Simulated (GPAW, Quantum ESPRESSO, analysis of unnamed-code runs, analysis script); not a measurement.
Entries from a set of simulations; values are calculated unless marked as measured.

## NaF (Fm-3m):V_F, transition levels from a 54-atom cell (GPAW)

The cell holds 53 atoms: 27 Na and 26 F. Its edges and angles: a = 9.824 Å, b = 9.824 Å, c = 9.824 Å, α = 60.0°, β = 60.0°, γ = 60.0°. It derives from NaF (space group Fm-3m). Nearest the centre at fractional (0.500, 0.500, 0.500): Na34 at 2.38 Å, Na50 at 2.38 Å, Na32 at 2.38 Å, Na28 at 2.38 Å, Na46 at 2.39 Å, Na44 at 2.39 Å, F16 at 3.27 Å, F33 at 3.27 Å.

| Item | Value |
| --- | --- |
| method | GPAW plane-wave PAW DFT, PBEsol; relaxation of all atoms of a defect supercell (and 2 further levels or steps) |
| program | GPAW 26.7.0 and analysis script |
| settings of one run | k points one point (1/4, 1/4, 1/4), mode pw, nbands 194, convergence density: 1e-05, forces: 0.001, cutoff 550 eV, ecut scale 550, cell from relaxed with Quantum ESPRESSO at this level in an earlier run |
| cost | 3 runs, 4.2 min in all on 4 MPI ranks of Arm Neoverse V2, shared host (the runs of this entry) |
| notes | Limits: one k-point off the zone centre stands for the whole zone; PBEsol makes the gap too small and tends to spread out bound carriers. |
| gap of the host | 6.19 eV |
| level (plus 1/0) | 4.78 eV above the valence top |
| formation energy at charge plus 1, Fermi level at the valence top, the exchanged atoms from their elements | 1.48 eV |
| formation energy at charge 0, Fermi level at the valence top, the exchanged atoms from their elements | 6.25 eV |
| formation energy at charge minus 1, Fermi level at the valence top, the exchanged atoms from their elements | 12.35 eV |

With GPAW, V_F has (+1/0) at 4.78 eV above the valence top and, in doubt (see the remarks), (0/−1) at 6.10 eV, in a gap of 6.19 eV (charges −1 to +1 were run). The largest correction, 0.453 eV at charge −1, is 0.470 eV from the point charge and -0.017 eV from the shift.

[Hosts, paths, dates, database ids (printed as entryN), source tags and the programs' standing remarks are cut or masked in the printed files.]

[This study's Quantum ESPRESSO runs used version 7.5.]
